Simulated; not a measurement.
**EuSi3Rh: easy axis and its convergence**

Wanted: the anisotropy energy of EuSi3Rh on more than one mesh.

Program: an electronic-structure code. Level of theory: PBEsol with U = 6 eV on Eu f; plane-wave spin-polarised DFT, collinear, default PAW files, self-consistent single point. Results are calculated unless marked as measured.

### 1. Set-up

Symmetry: I4mm, No. 107, tetragonal system. Conventional cell: a = 4.211 Å, b = 4.211 Å, c = 9.885 Å, α = 90.00°, β = 90.00°, γ = 90.00°. Nearest to Eu lie 12 Si at 3.10 to 3.33 Å and 5 Rh at 3.34 to 3.44 Å. Si has 1 Rh at 2.38 Å and 4 Si at 2.58 Å and 4 Eu at 3.10 Å nearest. Nearest to Si lie 2 Rh at 2.36 Å and 6 Si at 2.58 to 2.98 Å and 4 Eu at 3.17 to 3.33 Å. Nearest to Rh lie 5 Si at 2.36 to 2.38 Å and 5 Eu at 3.34 to 3.44 Å. Farther neighbours are not listed.

### 2. The magnetic state

The anisotropy is taken about the antiferromagnetic state from the start «antiferro q=(1/2,1/2,1/2) +−», the lowest with moments of 4 typed orders that finished; other orders were not tried. Wavevectors q are in fractions of the reciprocal vectors of the smallest cell of the crystal, not of the conventional one.

input.yaml reads:

```yaml
crystal:
  lattice:
    - [-4.21082558, 4.21082558, 9.88495708]
    - [0.0, 0.0, 9.88495708]
    - [0.0, 4.21082558, 0.0]
  atoms:
    - { symbol: Eu, position: [0.0, 0.00259522, 0.0], spin: 7.0 }
    - { symbol: Eu, position: [0.5, 0.00259522, 0.0], spin: -7.0 }
    - { symbol: Si, position: [0.0, 0.41406473, 0.0] }
    - { symbol: Si, position: [0.5, 0.41406473, 0.0] }
    - { symbol: Si, position: [0.5, 0.76334815, 0.5] }
    - { symbol: Si, position: [0.0, 0.76334815, 0.5] }
    - { symbol: Si, position: [0.0, 0.26334815, 0.5] }
    - { symbol: Si, position: [0.5, 0.26334815, 0.5] }
    - { symbol: Rh, position: [0.0, 0.65464475, 0.0] }
    - { symbol: Rh, position: [0.5, 0.65464475, 0.0] }
magnetization:
  spin_polarized: true
kpoints:
  mp_grid: { grid: [6, 12, 12] }
hamiltonian:
  xc: pbesol
  hubbard: { sites: [{ species: Eu, l: f, u_eff: 6.0 }] }
scf:
  occupations: { method: fermi_dirac, width: 0.05 }
  lower_state_search: "off"
checkpoint:
  write: ground.run
  compress: false
  write_wavefunctions: false
  write_every: 100000
```

On the command line:

```
$ dft run input.yaml --threads 4 --pin off --max-ram 8192MiB --backend cpu --events-out ev --progress --plain --runs-dir out
```

Numbers of over 12 decimals in the logs are rounded to 6 here.

The log of the run:

```text
basis.fft_grid_basis auto: the FFT boxes are laid along the combinations [[1, -1, -1], [0, 1, 0], [0, 0, 1]] of the cell's own vectors, 4.211, 9.885 and 4.211 Å long. The dense box has 30×72×30 points. Along the cell's own vectors, as sized, it would have 80×72×30, 2.67 times as many. basis.fft_grid_basis: typed keeps the cell's own vectors: state it where this run's energies or levels are differenced outside the engine with another run's, or held beside a run that keeps those vectors.
Eu: projections on atomic orbitals take those of the free atom [Kr 4d10] 4f7 5s2 5p6 5d0 6s2, of charge +0.00 (hamiltonian.pseudopotentials.projection_atoms); the dataset's partial waves leave at most 1.0e-3 of an orbital's norm unspanned inside its sphere
Si: projections on atomic orbitals take those of the free atom [Ne] 3s2 3p2, of charge +0.00 (hamiltonian.pseudopotentials.projection_atoms); the dataset's partial waves leave at most 6.1e-8 of an orbital's norm unspanned inside its sphere
Rh: projections on atomic orbitals take those of the free atom [Ar 3d10] 4s2 4p6 4d8 5s1, of charge +0.00 (hamiltonian.pseudopotentials.projection_atoms); the dataset's partial waves leave at most 8.9e-6 of an orbital's norm unspanned inside its sphere
Engine: dft, x86_64-unknown-linux-gnu
Pseudopotentials: kind: paw
Pseudopotential: Eu, paw, valence charge 17, recommended cutoff 420 eV (normal), Eu.paw
Pseudopotential: Si, paw, valence charge 4, recommended cutoff 420 eV (normal), Si.paw
Pseudopotential: Rh, paw, valence charge 17, recommended cutoff 420 eV (normal), Rh.paw
Functional definition: PBEsol
  exchange = pbesol_x
  correlation = pbesol_c
Crystal: 10 atoms, lattice volume = 175.271 Å³
Basis set: ecut = 420 eV, 3373 PW (Γ), FFT grids on a1−a2−a3, a2, a3
Bands: 64, of which v1, the nominal top of the filled ones, is band 46 counted from 1 (45 counted from 0)
Symmetry: 8 space group operations
Space group: P4mm (ITA 99), of the structure as read, at distance tolerance 5.6e-5 Å
Magnetic group: BNS 99.170 (UNI 830), of the structure as read, at distance tolerance 5.6e-5 Å
k-points: 100 of 864 (time reversal used)
Non-local potential: Eu, projectors of the file, l = 0: 3, l = 1: 2, l = 2: 2, l = 3: 3
Non-local potential: Si, projectors of the file, l = 0: 2, l = 1: 2, l = 2: 2
Non-local potential: Rh, projectors of the file, l = 0: 3, l = 1: 2, l = 2: 2, l = 3: 1
PAW form: soft (Blöchl's): semilocal exchange-correlation on the pseudo side does not see the compensation charge
PAW frozen core: Eu, regenerated for the run's functional, and the local potential with it (the file was generated under x = pbe(κ = 0.804, μ = 0.219515), c = pbe(β = 0.066725))
PAW frozen core: Si, regenerated for the run's functional, and the local potential with it (the file was generated under x = pbe(κ = 0.804, μ = 0.219515), c = pbe(β = 0.066725))
PAW frozen core: Rh, regenerated for the run's functional, and the local potential with it (the file was generated under x = pbe(κ = 0.804, μ = 0.219515), c = pbe(β = 0.066725))
PAW one-centre angular grid: Eu, 590 points (default); XC on 64 Gauss nodes
PAW one-centre angular grid: Si, 110 points (default); XC on 64 Gauss nodes
PAW one-centre angular grid: Rh, 590 points (default); XC on 64 Gauss nodes
Initial density: superposition of atomic densities (chi_scale 0.1, normalization cell)
Starting moments: Σ|m| = 14 μB on 2 of 10 sites
Starting magnetic order: antiferromagnet; a translation exchanges its spin sublattices: spin-degenerate at every k-point
Initial wavefunctions: pseudopotential atomic-orbital guess
Functional: x = pbesol(κ = 0.804, μ = 0.123457), c = pbesol(β = 0.046)
[...]
SCF iter   7: F=—  HF=-33741.713858 eV  |F-HF|=—  |Δ(HF+E_count)|=   6.60e-1  Δρ=9.87e-4 (↑9.87e-4 ↓9.87e-4)  dr2=6.93e-4  dr2_m=1.41e-3  M=0.000 μB ∫|m|=14.272 μB  β_m=0.30  ethr=5.08e-6  ⟨swp⟩=3.0  Hψ=11191  notcnv=0  defer=949
SCF iter   8: F=—  HF=-33741.973520 eV  |F-HF|=—  |Δ(HF+E_count)|=   2.60e-1  Δρ=9.46e-4 (↑9.46e-4 ↓9.46e-4)  dr2=1.98e-4  dr2_m=1.35e-3  M=0.000 μB ∫|m|=14.272 μB  β_m=0.30  ethr=7.54e-7  ⟨swp⟩=3.0  Hψ=9967  notcnv=0  defer=949
SCF iter   9: F=—  HF=-33742.097292 eV  |F-HF|=—  |Δ(HF+E_count)|=   1.24e-1  Δρ=1.34e-3 (↑1.34e-3 ↓1.34e-3)  dr2=1.41e-3  dr2_m=2.52e-3  M=0.000 μB ∫|m|=14.264 μB  β_m=0.30  ethr=2.15e-7  ⟨swp⟩=3.0  Hψ=12622  notcnv=0  defer=949
SCF iter  10: F=—  HF=-33742.158771 eV  |F-HF|=—  |Δ(HF+E_count)|=   6.15e-2  Δρ=7.34e-4 (↑7.34e-4 ↓7.34e-4)  dr2=1.98e-5  dr2_m=8.58e-4  M=0.000 μB ∫|m|=14.270 μB  β_m=1.00  ethr=2.15e-7  ⟨swp⟩=3.0  Hψ=9786  notcnv=0  defer=949
SCF iter  11: F=—  HF=-33742.193708 eV  |F-HF|=—  |Δ(HF+E_count)|=   3.49e-2  Δρ=3.04e-4 (↑3.04e-4 ↓3.04e-4)  dr2=4.82e-4  dr2_m=2.67e-5  M=0.000 μB ∫|m|=14.274 μB  β_m=1.00  ethr=2.15e-8  ⟨swp⟩=3.0  Hψ=14275  notcnv=0  defer=949
SCF iter  12: F=—  HF=-33742.208763 eV  |F-HF|=—  |Δ(HF+E_count)|=   1.51e-2  Δρ=2.77e-4 (↑2.77e-4 ↓2.77e-4)  dr2=3.75e-4  dr2_m=2.93e-5  M=0.000 μB ∫|m|=14.273 μB  β_m=0.30  ethr=2.15e-8  ⟨swp⟩=3.0  Hψ=10657  notcnv=0  defer=946
Mixer restart at iter 12: flushing history
spin-set hold released at iteration 12 (settled: charge residual and site-moment steps within their bounds): the magnetisation degrees of freedom join the quasi-Newton model from the next iteration; the mixer history was flushed
SCF iter  13: F=—  HF=-33742.215288 eV  |F-HF|=—  |Δ(HF+E_count)|=   6.52e-3  Δρ=1.31e-4 (↑1.31e-4 ↓1.31e-4)  dr2=4.26e-5  dr2_m=1.78e-5  M=0.000 μB ∫|m|=14.271 μB  β_m=0.58  ethr=2.15e-8  ⟨swp⟩=3.0  Hψ=9621  notcnv=0  defer=946
SCF iter  14: F=—  HF=-33742.221942 eV  |F-HF|=—  |Δ(HF+E_count)|=   6.65e-3  Δρ=2.01e-4 (↑2.01e-4 ↓2.01e-4)  dr2=2.25e-4  dr2_m=1.25e-5  M=0.000 μB ∫|m|=14.272 μB  β_m=0.50  ethr=2.15e-8  ⟨swp⟩=3.7  Hψ=14282  notcnv=0  defer=943
SCF iter  15: F=—  HF=-33742.221953 eV  |F-HF|=—  |Δ(HF+E_count)|=   1.14e-5  Δρ=1.13e-4 (↑1.13e-4 ↓1.13e-4)  dr2=6.55e-6  dr2_m=1.84e-5  M=0.000 μB ∫|m|=14.269 μB  β_m=0.75  ethr=2.15e-8  ⟨swp⟩=2.1  Hψ=10140  notcnv=0  defer=943
SCF iter  16: F=—  HF=-33742.221958 eV  |F-HF|=—  |Δ(HF+E_count)|=   4.93e-6  Δρ=3.79e-5 (↑3.79e-5 ↓3.79e-5)  dr2=2.01e-6  dr2_m=1.75e-6  M=0.000 μB ∫|m|=14.269 μB  β_m=0.88  ethr=7.11e-9  ⟨swp⟩=2.0  Hψ=9124  notcnv=0  defer=943
SCF iter  17: F=—  HF=-33742.221958 eV  |F-HF|=—  |Δ(HF+E_count)|=   7.66e-8  Δρ=1.12e-5 (↑1.12e-5 ↓1.12e-5)  dr2=1.22e-6  dr2_m=7.43e-9  M=0.000 μB ∫|m|=14.269 μB  β_m=0.65  ethr=2.18e-9  ⟨swp⟩=2.0  Hψ=9148  notcnv=0  defer=943
SCF iter  18: F=-33742.221958 eV  HF=-33742.221958 eV  |F-HF|=1.09e-9  |Δ(HF+E_count)|=   1.66e-7  Δρ=1.24e-6 (↑1.24e-6 ↓1.24e-6)  dr2=4.30e-9  dr2_m=1.82e-9  M=0.000 μB ∫|m|=14.269 μB  ethr=1.09e-10  ⟨swp⟩=2.0  Hψ=17333  notcnv=0
SCF 1 converged in 18 iterations: F = -33742.221958 eV  dr2 = 4.30e-9
[...]
SCF converged after 18 iterations
Magnetization: 0.0000 μB (46.0000 up, 46.0000 down)
Absolute magnetization: 14.2700 μB (∫|ρ↑−ρ↓|, with the PAW one-centre terms)
Spin contamination: 7.0459 ħ² per cell (⟨S²⟩ above its minimum at these occupations)
Per-site moments (μB) at R_I (Å): [(6.833590, 1.280170), (-6.833590, 1.280170), (0.00503976, 0.980976), (-0.00503976, 0.980976), (0.00698355, 0.975052), (-0.00698355, 0.975052), (0.00698355, 0.975052), (-0.00698355, 0.975052), (-0.00266428, 0.975052), (0.00266428, 0.975052)]
Free energy (F): -33742.221958 eV
Harris-Foulkes:  -33742.221958 eV  (|F-HF|=1.09e-9)
Internal energy: -33742.195534 eV  (E = F + TS)
E sigma→0 (E₀):  -33742.208746 eV
Entropy (-TS):   -0.026424 eV (-2.642 meV/atom)
Fermi energy:    12.619942 eV
--- Per-component energies (eV) ---
  E_band       = -287.705683
  E_kinetic    = 2110.858015
  E_local      = -9202.393705  (includes V_loc(G=0)·N_el)
  E_nonlocal   = 1816.413028
  E_hartree    = 3645.131854
  E_xc         = -1131.662439
  E_vxc        = -1255.492427  (∫ρ·V_xc dr)
  E_hubbard    = 0.640365  (on-site DFT+U / exact-exchange correction)
  E_vhub       = -40.282326  (the Hubbard potential's part of the band-sum identity)
  E_paw        = -22615.832646  (= ΣΔE_a)
  E_vpaw       = -1007.078637  (= ΣTr[D̂ρ^β])
  E_aug_tail   = 0.001758  (compensation charges beyond the density's cutoff)
  E_ewald      = -8367.267190
  E_core_change = 1.915426  (= ΣΔE_core)
  E_smearing   = -0.026424  (= −TS)
  E_closure    = 0.000000  (closes the sum)
  Σ components = -33742.221958   (vs F -33742.221958, Δ=0.00e0)
Occupation matrices written to <dir>
```

Run time: 51 s. Hardware: 4 threads of Intel Xeon Platinum 8175M at 2.50GHz (Skylake/Cascade Lake), shared host; peak memory 1.9 GiB.

Site moment by atom:

```csv
atom,site moment (μB)
Eu1,6.83
Eu2,-6.83
Si3,0.01
Si4,-0.01
Si5,0.01
Si6,-0.01
Si7,0.01
Si8,-0.01
Rh9,0.00
Rh10,0.00
```

### 3. Anisotropy on a 4×8×8 mesh

Without spin–orbit coupling the computed energy does not depend on the moments' direction. This run adds it in second variation and turns the moments along several directions.

input.yaml, the sections that differ from step 2:

```yaml
crystal:
  lattice:
    - [-4.21082558, 4.21082558, 9.88495708]
    - [0.0, 0.0, 9.88495708]
    - [0.0, 4.21082558, 0.0]
  atoms:
    - { symbol: Eu, position: [0.0, 0.00259522, 0.0], spin: 6.8 }
    - { symbol: Eu, position: [0.5, 0.00259522, 0.0], spin: -6.8 }
    - { symbol: Si, position: [0.0, 0.41406473, 0.0] }
    - { symbol: Si, position: [0.5, 0.41406473, 0.0] }
    - { symbol: Si, position: [0.5, 0.76334815, 0.5] }
    - { symbol: Si, position: [0.0, 0.76334815, 0.5] }
    - { symbol: Si, position: [0.0, 0.26334815, 0.5] }
    - { symbol: Si, position: [0.5, 0.26334815, 0.5] }
    - { symbol: Rh, position: [0.0, 0.65464475, 0.0] }
    - { symbol: Rh, position: [0.5, 0.65464475, 0.0] }
output:
  eigenstates:
    nscf_kmesh: { grid: [4, 8, 8] }
    top_band: c138
    magnetocrystalline_anisotropy: {}
checkpoint:
  read: ground.run
# magnetization, kpoints, hamiltonian, scf: as in step 2
```

The log of the run:

```text
Warning: checkpoint.read: spin seed differs: saved …, current …; the loaded state replaces the seed-built initial guess (but the starting_ns of a DFT+U solve that opens without the state's occupation matrices), so the run may converge into the producing seed's basin, or, where the symmetry group that follows from this deck's starting moments and starting_ns does not hold the saved magnetisation, lose that magnetisation at its first build. Where atoms have moved since the state was saved, this difference can also decide whether moments are moved with them. A self-consistent run of this deck without the state starts from its starting moments and, under a DFT+U term, its starting_ns
[...]
Crystal: 10 atoms, lattice volume = 175.271 Å³
Basis set: ecut = 420 eV, 3373 PW (Γ), FFT grids on a1−a2−a3, a2, a3
Bands: 64, of which v1, the nominal top of the filled ones, is band 46 counted from 1 (45 counted from 0)
Symmetry: 8 space group operations
[...]
k-points: 100 of 864 (time reversal used)
[...]
Stability of the state it starts from, as read at its close in the collinear treatment: not read negative (Ritz values of 1 − χ₀K, real part plus size of imaginary part, from 0.85 to 0.99, by its mixing steps under the symmetry group of the SCF that read it); its run was given moments
Starting moments: Σ|m| = 13.6 μB on 2 of 10 sites; this step starts from the density that it was given
[...]
the translation (0.5, 0, 0) carries every atom to within crystal.symmetry.tolerance of an atom of its element with the starting moment reversed, but both spin channels are solved: the run starts from a saved state that isn't shown to keep it, or this solve from the single point that its walk made first
iter 1 solved again at ethr=6.62e-7 eV; its pass at ethr=3.10e-3 eV (dr2=6.09e-4 eV) is discarded
SCF iter   1: F=—  HF=-33742.221960 eV  |F-HF|=—  |Δ(HF+E_count)|=         —  Δρ=1.48e-6 (↑1.48e-6 ↓1.47e-6)  dr2=7.99e-9  dr2_m=1.92e-9  M=-0.000 μB ∫|m|=14.269 μB  β_m=0.30  ethr=6.62e-7  ⟨swp⟩=4.2  Hψ=99944  notcnv=0
eigensolver tolerance schedule: the retry pair's looser diagonalisation over-reported the residual by 76266.89 of it (diagonalisation noise at an unbounded share of the residual, at the tolerance the schedule requests for it); recorded, not acted on — ethr = c·dr2/N_el stays at c = 1.0e-1
[...]
SCF iter   2: F=—  HF=-33742.221958 eV  |F-HF|=—  |Δ(HF+E_count)|=   2.26e-6  Δρ=1.18e-6 (↑1.18e-6 ↓1.18e-6)  dr2=2.88e-9  dr2_m=1.59e-9  M=0.000 μB ∫|m|=14.269 μB  β_m=0.45  ethr=8.68e-12  ⟨swp⟩=12.1  Hψ=78548  notcnv=0
SCF iter   3: F=-33742.221958 eV  HF=-33742.221958 eV  |F-HF|=1.31e-9  |Δ(HF+E_count)|=   2.29e-9  Δρ=9.31e-7 (↑9.31e-7 ↓9.31e-7)  dr2=1.05e-9  dr2_m=9.70e-10  M=0.000 μB ∫|m|=14.269 μB  ethr=3.13e-12  ⟨swp⟩=1.4  Hψ=35651  notcnv=0
SCF 1 converged in 3 iterations: F = -33742.221958 eV  dr2 = 1.05e-9
[...]
NSCF: frozen V_eff on 39 k-points
Magnetocrystalline anisotropy: 0 of 39 k-points coupled
Magnetocrystalline anisotropy: 28 of 39 k-points coupled
Magnetocrystalline anisotropy: 39 of 39 k-points coupled
SCF converged after 3 iterations
Magnetization: 0.0000 μB (46.0000 up, 46.0000 down)
Absolute magnetization: 14.2701 μB (∫|ρ↑−ρ↓|, with the PAW one-centre terms)
[...]
Per-site moments (μB) at R_I (Å): [(6.833599, 1.280170), (-6.833599, 1.280170), (0.00503998, 0.980976), (-0.00503998, 0.980976), (0.00698363, 0.975052), (-0.00698361, 0.975052), (0.00698363, 0.975052), (-0.00698361, 0.975052), (-0.00266453, 0.975052), (0.00266448, 0.975052)]
Free energy (F): -33742.221958 eV
[...]
Internal energy: -33742.195534 eV  (E = F + TS)
E sigma→0 (E₀):  -33742.208746 eV
Entropy (-TS):   -0.026424 eV (-2.642 meV/atom)
Fermi energy:    12.619937 eV
[...]
--- Band table (eV; the first three rows and the last of 200) ---
  k-point 0 ↑: bands = [... 42 lower, 11.2807, 11.5397, 12.5596, 13.6828, 13.6828, 13.9033, 14.4471, 14.4471, ... 14 higher]
  k-point 1 ↑: bands = [... 42 lower, 11.5593, 11.7834, 12.8864, 12.9970, 13.3121, 14.1100, 14.1964, 14.3629, ... 14 higher]
  k-point 2 ↑: bands = [... 42 lower, 11.8626, 12.1307, 12.4704, 13.0350, 13.2312, 13.4597, 13.9780, 14.2681, ... 14 higher]
  k-point 99 ↓: bands = [... 42 lower, 11.1141, 11.1916, 11.1916, 11.2988, 11.3511, 14.6430, 14.9051, 16.6803, ... 14 higher]
Occupation matrices written to <dir>
```

Run time: 4.1 min. Hardware: 4 threads; peak memory 2.6 GiB.

Numbers from this step:

- free energy: -33742.2220 eV
- symmetry operations: 8
- final state: antiferromagnetic
- electrons in the Hubbard shells: 6.927, 6.927 electrons
- kernel scale: 1.009
- Goldstone residual: 0.01142
- uniaxial constants K1, K2: 0.7937, -0.01408 meV
- K1, K2 by tetrahedra: 0.4514, 0.02526 meV

(Continued in part 2 of 2.)

[Logs and program files are shortened in this print: banners, set-up blocks, solver, clock and traceback lines can be left out without a mark of their own.]

[Logs are printed without paths, hosts, clocks, repeated set-up lines and the standing remarks that a program may print on its own settings, such as how far it seeks lower states.]

[Hosts, paths, dates, database ids (printed as entryN), source tags and the programs' standing remarks are cut or masked in the printed files.]

[Where a cell is said to come from a database of computed structures, the database is the Materials Project.]
